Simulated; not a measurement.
# Yb (Fm-3m, 1 atom in the cell): heat capacity C_V against temperature, fitted and tested on a withheld row

System: Yb (Fm-3m, 1 atom in the cell), 1 Yb in the cell. Cell as run: a = 3.563, b = 3.563, c = 3.563 Å, angles 60.0, 60.0, 60.0°, 1 atoms. From the study “Yb (Fm-3m, 1 atom in the cell): phonons and vibrational spectra”.

Method: DFT PBEsol, scalar-relativistic, plane waves, PAW. Settings shared by all rows: cutoff 420 eV, 16×16×16 k-mesh, 4×4×4 q-mesh, Methfessel-Paxton occupations, smearing width 0.2 eV. The program's warnings: eigensolver not converged. The phonon runs are without spin polarisation, although Yb often carries a moment. The 4f shell is treated without a U, so valence and screening may be off. Spin-orbit coupling is left out, which can matter for the heavy elements here. A phonon run warned that its eigensolver left some bands unconverged in a pass. These are harmonic frequencies at zero temperature: anharmonic shifts, linewidths and thermal expansion are left out.

Harmonic thermodynamic functions per atom, from the density of states. Interpolated from a 4×4×4 q mesh.

Computed values, one withheld:

| temperature (K) | heat capacity C_V (J/mol-atom/K) |
| --- | --- |
| 0 | 0.00 |
| 50 | 18.66 |
| 100 | 23.10 |
| 200 | ? |
| 300 | 24.73 |
| 400 | 24.82 |
| 500 | 24.86 |
| 600 | 24.89 |
| 700 | 24.90 |
| 800 | 24.91 |
| 900 | 24.92 |
| 1000 | 24.92 |

Q: What heat capacity C_V should the row at temperature = 200 K hold? Fit a suitable law to the other rows.

**Law.** At high temperature the harmonic heat capacity approaches 3R as C_V = 3R (1 − Θ²/20T² + b/T⁴), a parabola in 1/T², with Θ the second-moment Debye temperature. Only rows above 0.85 × 3R are used. In symbols, C_V = c0 + c1 w + c2 w², w = 10⁴/T², with heat capacity C_V in J/mol-atom/K.

**Fit.** Least squares on 9 rows gives c0 = 24.9402, c1 = -1.9116 and c2 = 0.071398.

| temperature (K) | w | computed | fit | computed − fit |
| --- | --- | --- | --- | --- |
| 100 | 1 | 23.10 | 23.100 | 0.000 |
| 300 | 0.11111 | 24.73 | 24.729 | 0.001 |
| 400 | 0.0625 | 24.82 | 24.821 | -0.001 |
| 500 | 0.04 | 24.86 | 24.864 | -0.004 |
| 600 | 0.027778 | 24.89 | 24.887 | 0.003 |
| 700 | 0.020408 | 24.90 | 24.901 | -0.001 |
| 800 | 0.015625 | 24.91 | 24.910 | 0.000 |
| 900 | 0.012346 | 24.92 | 24.917 | 0.003 |
| 1000 | 0.01 | 24.92 | 24.921 | -0.001 |

The intercept, 24.94, stands against 3R = 24.94 J/(mol K). From the linear term, Θ = √(−20 × 10⁴ c1 / c0) = 124 K.

**Prediction.** At temperature = 200 K, w = 0.25, so the law predicts 24.467 J/mol-atom/K. The computed value is 24.46 J/mol-atom/K, within one unit of its last digit of the prediction. The row lies between fitted rows, so this is an interpolation. The miss is of the size of the rounding of the printed values.

Measured cost: 1.8 min on 8 threads of Intel Xeon Platinum 8488C (Sapphire Rapids), shared host (DFPT phonons, PBEsol, Yb, 1 atom, k-mesh 16×16×16, cutoff 420 eV, q-mesh 4×4×4).

[Hosts, paths, dates, database ids (printed as entryN), source tags and the programs' standing remarks are cut or masked in the printed files.]
